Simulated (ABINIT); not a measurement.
# BeSe (F-43m): a self-consistent loop beyond G0W0, cycle by cycle, part 2 of 3

How far does self-consistency move the gap of BeSe (F-43m)?

ABINIT 10.8.3; PBE and many-body steps on it, plane waves. Known limits of the many-body steps: not at the basis limit; no spin-orbit coupling; coarse k mesh.

So far. Step 5 (evGW0, cycle 1): Against G0W0 in ABINIT (4×4×4 mesh, 44 bands, screening to 106.1 eV, Godby-Needs plasmon pole), the gap moves by +0.170 eV. This first cycle still uses the starting levels; it takes the full correction, at all points of the mesh, and its linearised value is 3.330 eV. Step 6 (evGW0, cycle 2): Against the cycle before, the gap moves by −0.051 eV.

The database entry behind the starting cell differs from later determinations by our own check (about 1.3 % short), so it need not match the best structure at ambient conditions.

**7. evGW0, cycle 3**

Level of this step: evGW0 on PBE, plane waves, norm-conserving pseudopotentials (ABINIT).

Contents of run.abi:

```
acell 3*1.0 Angstrom
rprim 
  0.000000000000 2.535000000000 2.535000000000
  2.535000000000 -0.000000000000 2.535000000000
  2.535000000000 2.535000000000 -0.000000000000
ntypat 2
znucl 4 34
natom 2
typat 1 2
xred 
  0.000000000000 0.000000000000 0.000000000000
  0.250000000000 0.250000000000 0.250000000000
pp_dirpath "pseudos"
pseudos "Be.upf, Se.upf"
ecut 49
ngkpt 4 4 4
nshiftk 1
shiftk 0 0 0
kptopt 1
chksymbreak 0
istwfk *1
occopt 1
irdwfk 1
optdriver 4
nband 44
gwcalctyp 10
ecutsigx 49
symsigma 1
nkptgw 8
kptgw 
  0.0000000000 0.0000000000 0.0000000000
  0.2500000000 0.0000000000 0.0000000000
  0.5000000000 0.0000000000 0.0000000000
  0.2500000000 0.2500000000 0.0000000000
  0.5000000000 0.2500000000 0.0000000000
  -0.2500000000 0.2500000000 0.0000000000
  0.5000000000 0.5000000000 0.0000000000
  -0.2500000000 0.5000000000 0.2500000000
bdgw 
  12 18
  12 18
  12 18
  12 18
  12 18
  12 18
  12 18
  12 18
ecuteps 3.9
irdscr 1
ppmodel 1
irdqps 1
indata_prefix "in"
outdata_prefix "out"
tmpdata_prefix "tmp"
```

Started as:

```console
OMP_NUM_THREADS=1 mpirun -n 4 abinit run.abi > log
```

The log of the run:

```text
.Version 10.8.3 of ABINIT. v10.8.2 released Aug 2026.

 Symmetries : space group F-4 3 m (#216); Bravais cF (face-center cubic)
[... echo of the input left out ...]
== DATASET  1 ==================================================================
-   mpi_nproc: 4, omp_nthreads: 1 (-1 if OMP is not activated)

--- !DatasetInfo
iteration_state: {dtset: 1, }
dimensions: {natom: 2, nkpt: 8, mband: 44, nsppol: 1, nspinor: 1, nspden: 1, mpw: 3647, }
cutoff_energies: {ecut:  49.0, pawecutdg:  -1.0, }
[...]
.  kptgw no:  3; Maximum DeltaE = (   0.002  -0.000) for band index:  1
[...]
.  kptgw no:  7; Maximum DeltaE = (  -0.003   0.000) for band index:  7
.  kptgw no:  8; Maximum DeltaE = (  -0.006  -0.000) for band index:  7

== END DATASET(S) ==============================================================
================================================================================

 -outvars: echo values of variables after computation  --------
           etotal      0.0000000000E+00
            nband          44
             nkpt           8
          spgroup         216
 [... the other variables as echoed above ...]

 Calculation completed.
```

It took 19 s on 4 MPI ranks of Intel Xeon Platinum 8259CL at 2.50GHz (Skylake/Cascade Lake), shared host; peak memory 0.97 GiB; 77 s of CPU time.

This step gave:

* quasiparticle gap on the mesh: 3.449 eV
* gap of the density functional on the mesh: 2.536 eV
* k of the valence top: 0, 0, 0
* k of the conduction bottom: 0.5, 0.5, 0
* least direct quasiparticle gap on the computed points: 5.949 eV

Against the cycle before, the gap moves by +0.000 eV.

**8. Screening, 4×4×4 mesh, 44 bands, screening to 106.1 eV**

This step: RPA screening on PBE, plane waves, norm-conserving pseudopotentials.

Contents of run.abi:

```
acell 3*1.0 Angstrom
rprim 
  0.000000000000 2.535000000000 2.535000000000
  2.535000000000 -0.000000000000 2.535000000000
  2.535000000000 2.535000000000 -0.000000000000
ntypat 2
znucl 4 34
natom 2
typat 1 2
xred 
  0.000000000000 0.000000000000 0.000000000000
  0.250000000000 0.250000000000 0.250000000000
pp_dirpath "pseudos"
pseudos "Be.upf, Se.upf"
ecut 49
ngkpt 4 4 4
nshiftk 1
shiftk 0 0 0
kptopt 1
chksymbreak 0
istwfk *1
occopt 1
irdwfk 1
optdriver 3
nband 44
ecuteps 3.9
inclvkb 2
awtr 1
symchi 1
gwcalctyp 10
mbpt_sciss 1.386 eV
nqptdm 1
qptdm 
  0 0 0
indata_prefix "in"
outdata_prefix "out"
tmpdata_prefix "tmp"
```

The log of the run:

```text
.Version 10.8.3 of ABINIT. v10.8.2 released Aug 2026.

 Symmetries : space group F-4 3 m (#216); Bravais cF (face-center cubic)
[... echo of the input left out ...]
== DATASET  1 ==================================================================
-   mpi_nproc: 4, omp_nthreads: 1 (-1 if OMP is not activated)

--- !DatasetInfo
iteration_state: {dtset: 1, }
dimensions: {natom: 2, nkpt: 8, mband: 44, nsppol: 1, nspinor: 1, nspden: 1, mpw: 3647, }
cutoff_energies: {ecut:  49.0, pawecutdg:  -1.0, }
electrons: {nelect:   2.80000000E+01, charge:   0.00000000E+00, occopt:   1.00000000E+00, tsmear:   1.00000000E-02, }

 SCREENING: Calculation of the susceptibility and dielectric matrices

 Based on a program developped by R.W. Godby, V. Olevano, G. Onida, and L. Reining.
 Incorporated in ABINIT by V. Olevano, G.-M. Rignanese, and M. Torrent.
.Using double precision arithmetic ; gwpc =  8

[... cell and pseudopotentials left out ...]
--------------------------------------------------------------------------------

 ==== K-mesh for the wavefunctions ====
 Number of points in the irreducible wedge :     8
[... list of points left out ...]
 Together with 24 symmetry operations and time-reversal symmetry
 yields    64 points in the full Brillouin Zone.

 ==== Q-mesh for the screening function ====
 Number of points in the irreducible wedge :     8
[... list of points left out ...]
 Together with 24 symmetry operations and time-reversal symmetry
 yields    64 points in the full Brillouin Zone.

 setmesh: FFT mesh size selected  =    27x   27x   27
          total number of points  =        19683

 vcoul_init : cutoff-mode = AUXILIARY_FUNCTION
 q-points for optical limit:   1
     1)      0.000010    0.000020    0.000030

 Dielectric matrix will be calculated only for some
 selected q points provided by the user through the input variables
 nqptdm and qptdm

- screening: taking advantage of time-reversal symmetry
- Maximum band index for partially occupied states nbvw = 14
- Remaining bands to be divided among processors   nbcw = 30
- Number of bands treated by each node ~7

 rdqps: reading QP wavefunctions of the previous step
        looking for file in_QPS
 file not found, 1st iteration initialized with KS eigenelements

 screening : performing a first self-consistency
 update of the energies in W by a scissor operator
 applying a scissor operator of [eV] :   1.386

 Number of electrons calculated from density =   28.0000; Expected =   28.0000
 average of density, n =  0.127350
 r_s =    1.2330
 omega_plasma =   34.4234 [eV]

 calculating chi0 at frequencies [eV] :
  1    0.000000E+00    0.000000E+00
  2    0.000000E+00    3.442345E+01

--------------------------------------------------------------------------------
  q-point number  1        q = ( 0.000000, 0.000000, 0.000000) [r.l.u.]
--------------------------------------------------------------------------------
[... chi0 elements left out ...]
 For q-point:  0.000010 0.000020 0.000030
  dielectric constant =   5.9522
  dielectric constant without local fields =   6.7000

  Average fulfillment of the sum rule on Im[epsilon] for q-point    1 :     28.76  [%]
[... wings left out ...]
== END DATASET(S) ==============================================================
================================================================================

 -outvars: echo values of variables after computation  --------
           etotal      0.0000000000E+00
            nband          44
             nkpt           8
          spgroup         216
 [... the other variables as echoed above ...]

 Calculation completed.
```

Elapsed: 4.2 s, on 4 MPI ranks; peak memory 0.5 GiB.

Numbers from this step:

* ε∞ with local fields, on this mesh, along the program's q direction: 5.952
* the same without local fields: 6.7
* plasma frequency: 34.42 eV
* plane waves in the screening matrix: 65

This screening uses the functional's bands under a rigid shift, the mean opening of the cycle before.

**9. Screening, 4×4×4 mesh, 44 bands, screening to 106.1 eV**

This step: RPA screening on PBE from quasiparticle energies, plane waves, norm-conserving pseudopotentials.

run.abi, as its differences from that of step 8:

```diff
@@ -29,7 +29,13 @@
 symchi 1
+irdqps 1
 gwcalctyp 10
-mbpt_sciss 1.386 eV
-nqptdm 1
+nqptdm 7
 qptdm 
-  0 0 0
+  0.2500000000 0.0000000000 0.0000000000
+  0.5000000000 0.0000000000 0.0000000000
+  0.2500000000 0.2500000000 0.0000000000
+  0.5000000000 0.2500000000 0.0000000000
+  -0.2500000000 0.2500000000 0.0000000000
+  0.5000000000 0.5000000000 0.0000000000
+  -0.2500000000 0.5000000000 0.2500000000
 indata_prefix "in"
```

Contents of mrgscr.stdin:

```
2
merged
q0_SCR
out_SCR
1
```

Started as:

```console
OMP_NUM_THREADS=1 mpirun -n 4 abinit run.abi > log; mrgscr < mrgscr.stdin
```

The log of the run:

```text
.Version 10.8.3 of ABINIT. v10.8.2 released Aug 2026.

 Symmetries : space group F-4 3 m (#216); Bravais cF (face-center cubic)
[... echo of the input left out ...]
== DATASET  1 ==================================================================
-   mpi_nproc: 4, omp_nthreads: 1 (-1 if OMP is not activated)

--- !DatasetInfo
iteration_state: {dtset: 1, }
dimensions: {natom: 2, nkpt: 8, mband: 44, nsppol: 1, nspinor: 1, nspden: 1, mpw: 3647, }
cutoff_energies: {ecut:  49.0, pawecutdg:  -1.0, }
[...]
q-point number  1        q = ( 0.250000, 0.000000, 0.000000) [r.l.u.]
--------------------------------------------------------------------------------
[... chi0 elements left out ...]
  Average fulfillment of the sum rule on Im[epsilon] for q-point    2 :     37.43  [%]

--------------------------------------------------------------------------------
  q-point number  2        q = ( 0.500000, 0.000000, 0.000000) [r.l.u.]
--------------------------------------------------------------------------------
[... chi0 elements left out ...]
  Average fulfillment of the sum rule on Im[epsilon] for q-point    3 :     33.50  [%]

 [... 5 further q-points ...]
```

Run time: 11 s. Hardware: 4 MPI ranks; peak memory 0.55 GiB.

Numbers from this step:

```yaml
plasma_frequency: 34.42 eV
plane_waves_in_the_screening_matrix: 65
```

This screening reads the quasiparticle levels of the cycle before.

**10. evGW, cycle 1**

This step: evGW on PBE, plane waves, norm-conserving pseudopotentials.

run.abi, as its differences from that of step 9:

```diff
@@ -23,12 +23,10 @@
 irdwfk 1
-optdriver 3
+optdriver 4
 nband 44
-ecuteps 3.9
-inclvkb 2
-awtr 1
-symchi 1
-irdqps 1
 gwcalctyp 10
-nqptdm 7
-qptdm 
+ecutsigx 49
+symsigma 1
+nkptgw 8
+kptgw 
+  0.0000000000 0.0000000000 0.0000000000
   0.2500000000 0.0000000000 0.0000000000
@@ -40,2 +38,15 @@
   -0.2500000000 0.5000000000 0.2500000000
+bdgw 
+  12 18
+  12 18
+  12 18
+  12 18
+  12 18
+  12 18
+  12 18
+  12 18
+ecuteps 3.9
+irdscr 1
+ppmodel 1
+irdqps 1
 indata_prefix "in"
```

Started as:

```console
OMP_NUM_THREADS=1 mpirun -n 4 abinit run.abi > log
```

The log of the run:

```text
.Version 10.8.3 of ABINIT. v10.8.2 released Aug 2026.

 Symmetries : space group F-4 3 m (#216); Bravais cF (face-center cubic)
[... echo of the input left out ...]
== DATASET  1 ==================================================================
-   mpi_nproc: 4, omp_nthreads: 1 (-1 if OMP is not activated)

--- !DatasetInfo
iteration_state: {dtset: 1, }
dimensions: {natom: 2, nkpt: 8, mband: 44, nsppol: 1, nspinor: 1, nspden: 1, mpw: 3647, }
cutoff_energies: {ecut:  49.0, pawecutdg:  -1.0, }
[...]
.  kptgw no:  3; Maximum DeltaE = (  -0.080  -0.000) for band index:  7
[...]
.  kptgw no:  7; Maximum DeltaE = (  -0.090  -0.000) for band index:  6
.  kptgw no:  8; Maximum DeltaE = (  -0.094  -0.004) for band index:  6

== END DATASET(S) ==============================================================
================================================================================

 -outvars: echo values of variables after computation  --------
           etotal      0.0000000000E+00
            nband          44
             nkpt           8
          spgroup         216
 [... the other variables as echoed above ...]

 Calculation completed.
```

The job ended after 20 s (4 MPI ranks; peak memory 0.97 GiB).

Numbers from this step:

```
quasiparticle gap on the mesh                         : 3.653 eV
gap of the density functional on the mesh             : 2.536 eV
k of the valence top                                  : 0, 0, 0
k of the conduction bottom                            : 0.5, 0.5, 0
least direct quasiparticle gap on the computed points : 6.176 eV
```

Against G0W0 in ABINIT (4×4×4 mesh, 44 bands, screening to 106.1 eV, Godby-Needs plasmon pole), the gap moves by +0.323 eV.

**11. Screening, 4×4×4 mesh, 44 bands, screening to 106.1 eV**

This step: RPA screening on PBE, plane waves, norm-conserving pseudopotentials.

Contents of run.abi:

```
acell 3*1.0 Angstrom
rprim 
  0.000000000000 2.535000000000 2.535000000000
  2.535000000000 -0.000000000000 2.535000000000
  2.535000000000 2.535000000000 -0.000000000000
ntypat 2
znucl 4 34
natom 2
typat 1 2
xred 
  0.000000000000 0.000000000000 0.000000000000
  0.250000000000 0.250000000000 0.250000000000
pp_dirpath "pseudos"
pseudos "Be.upf, Se.upf"
ecut 49
ngkpt 4 4 4
nshiftk 1
shiftk 0 0 0
kptopt 1
chksymbreak 0
istwfk *1
occopt 1
irdwfk 1
optdriver 3
nband 44
ecuteps 3.9
inclvkb 2
awtr 1
symchi 1
gwcalctyp 10
mbpt_sciss 1.623 eV
nqptdm 1
qptdm 
  0 0 0
indata_prefix "in"
outdata_prefix "out"
tmpdata_prefix "tmp"
```

The log of the run:

```text
.Version 10.8.3 of ABINIT. v10.8.2 released Aug 2026.

 Symmetries : space group F-4 3 m (#216); Bravais cF (face-center cubic)
[... echo of the input left out ...]
== DATASET  1 ==================================================================
-   mpi_nproc: 4, omp_nthreads: 1 (-1 if OMP is not activated)

--- !DatasetInfo
iteration_state: {dtset: 1, }
dimensions: {natom: 2, nkpt: 8, mband: 44, nsppol: 1, nspinor: 1, nspden: 1, mpw: 3647, }
cutoff_energies: {ecut:  49.0, pawecutdg:  -1.0, }
[...]
[... chi0 elements left out ...]
 For q-point:  0.000010 0.000020 0.000030
  dielectric constant =   5.8166
  dielectric constant without local fields =   6.5322

  Average fulfillment of the sum rule on Im[epsilon] for q-point    1 :     28.97  [%]
[... wings left out ...]
== END DATASET(S) ==============================================================
================================================================================

 -outvars: echo values of variables after computation  --------
           etotal      0.0000000000E+00
            nband          44
             nkpt           8
          spgroup         216
 [... the other variables as echoed above ...]

 Calculation completed.
```

Wall time 4.1 s (4 MPI ranks); peak memory 0.5 GiB.

This step gave:

- ε∞ with local fields, on this mesh, along the program's q direction: 5.817
- the same without local fields: 6.532
- plasma frequency: 34.42 eV
- plane waves in the screening matrix: 65

This screening uses the functional's bands under a rigid shift, the mean opening of the cycle before.

**12. Screening, 4×4×4 mesh, 44 bands, screening to 106.1 eV**

This step: RPA screening on PBE from quasiparticle energies, plane waves, norm-conserving pseudopotentials.

run.abi, as its differences from that of step 11:

```diff
@@ -29,7 +29,13 @@
 symchi 1
+irdqps 1
 gwcalctyp 10
-mbpt_sciss 1.623 eV
-nqptdm 1
+nqptdm 7
 qptdm 
-  0 0 0
+  0.2500000000 0.0000000000 0.0000000000
+  0.5000000000 0.0000000000 0.0000000000
+  0.2500000000 0.2500000000 0.0000000000
+  0.5000000000 0.2500000000 0.0000000000
+  -0.2500000000 0.2500000000 0.0000000000
+  0.5000000000 0.5000000000 0.0000000000
+  -0.2500000000 0.5000000000 0.2500000000
 indata_prefix "in"
```

mrgscr.stdin is that of step 9.

Started as:

```console
OMP_NUM_THREADS=1 mpirun -n 4 abinit run.abi > log; mrgscr < mrgscr.stdin
```

The log of the run:

```text
.Version 10.8.3 of ABINIT. v10.8.2 released Aug 2026.

 Symmetries : space group F-4 3 m (#216); Bravais cF (face-center cubic)
[... echo of the input left out ...]
== DATASET  1 ==================================================================
-   mpi_nproc: 4, omp_nthreads: 1 (-1 if OMP is not activated)

--- !DatasetInfo
iteration_state: {dtset: 1, }
dimensions: {natom: 2, nkpt: 8, mband: 44, nsppol: 1, nspinor: 1, nspden: 1, mpw: 3647, }
cutoff_energies: {ecut:  49.0, pawecutdg:  -1.0, }
[...]
q-point number  1        q = ( 0.250000, 0.000000, 0.000000) [r.l.u.]
--------------------------------------------------------------------------------
[... chi0 elements left out ...]
  Average fulfillment of the sum rule on Im[epsilon] for q-point    2 :     37.92  [%]

--------------------------------------------------------------------------------
  q-point number  2        q = ( 0.500000, 0.000000, 0.000000) [r.l.u.]
--------------------------------------------------------------------------------
[... chi0 elements left out ...]
  Average fulfillment of the sum rule on Im[epsilon] for q-point    3 :     33.77  [%]

 [... 5 further q-points ...]
```

Elapsed: 12 s, on 4 MPI ranks; peak memory 0.55 GiB.

Numbers from this step:

* plasma frequency: 34.42 eV
* plane waves in the screening matrix: 65

This screening reads the quasiparticle levels of the cycle before.

**13. evGW, cycle 2**

This step: evGW on PBE, plane waves, norm-conserving pseudopotentials.

run.abi, as its differences from that of step 12:

```diff
@@ -23,12 +23,10 @@
 irdwfk 1
-optdriver 3
+optdriver 4
 nband 44
-ecuteps 3.9
-inclvkb 2
-awtr 1
-symchi 1
-irdqps 1
 gwcalctyp 10
-nqptdm 7
-qptdm 
+ecutsigx 49
+symsigma 1
+nkptgw 8
+kptgw 
+  0.0000000000 0.0000000000 0.0000000000
   0.2500000000 0.0000000000 0.0000000000
@@ -40,2 +38,15 @@
   -0.2500000000 0.5000000000 0.2500000000
+bdgw 
+  12 18
+  12 18
+  12 18
+  12 18
+  12 18
+  12 18
+  12 18
+  12 18
+ecuteps 3.9
+irdscr 1
+ppmodel 1
+irdqps 1
 indata_prefix "in"
```

Started as:

```console
OMP_NUM_THREADS=1 mpirun -n 4 abinit run.abi > log
```

The log of the run:

```text
.Version 10.8.3 of ABINIT. v10.8.2 released Aug 2026.

 Symmetries : space group F-4 3 m (#216); Bravais cF (face-center cubic)
[... echo of the input left out ...]
== DATASET  1 ==================================================================
-   mpi_nproc: 4, omp_nthreads: 1 (-1 if OMP is not activated)

--- !DatasetInfo
iteration_state: {dtset: 1, }
dimensions: {natom: 2, nkpt: 8, mband: 44, nsppol: 1, nspinor: 1, nspden: 1, mpw: 3647, }
cutoff_energies: {ecut:  49.0, pawecutdg:  -1.0, }
[...]
.  kptgw no:  3; Maximum DeltaE = (  -0.007   0.000) for band index:  7
[...]
.  kptgw no:  7; Maximum DeltaE = (  -0.007   0.000) for band index:  7
.  kptgw no:  8; Maximum DeltaE = (  -0.017  -0.000) for band index:  7

== END DATASET(S) ==============================================================
================================================================================

 -outvars: echo values of variables after computation  --------
           etotal      0.0000000000E+00
            nband          44
             nkpt           8
          spgroup         216
 [... the other variables as echoed above ...]

 Calculation completed.
```

It took 21 s on 4 MPI ranks; peak memory 0.97 GiB.

Numbers from this step:

```
quasiparticle gap on the mesh                         : 3.672 eV
gap of the density functional on the mesh             : 2.536 eV
k of the valence top                                  : 0, 0, 0
k of the conduction bottom                            : 0.5, 0.5, 0
least direct quasiparticle gap on the computed points : 6.196 eV
```

Against the cycle before, the gap moves by +0.019 eV.

(Continued in part 3 of 3.)

[Paths, hosts, dates, memory and timing lines, banners, echoed tables and standing remarks are left out of the program output.]

[Logs are printed without paths, hosts, clocks, repeated set-up lines and the standing remarks that a program may print on its own settings, such as how far it seeks lower states.]

[Runs of the session that timed out or met a known fault of the program may be left out.]

[Hosts, paths, dates, database ids (printed as entryN), source tags and the programs' standing remarks are cut or masked in the printed files.]

[G0W0 gaps are taken among the corrected bands and points alone; a level outside them can change the order at an edge.]

[Where the unnamed code stands beside ABINIT at settings called matched, ABINIT's density can come from a denser mesh and the files from another edition; pairs whose starting gaps differed by over 0.03 eV were left out, so agreement reads better than it is.]
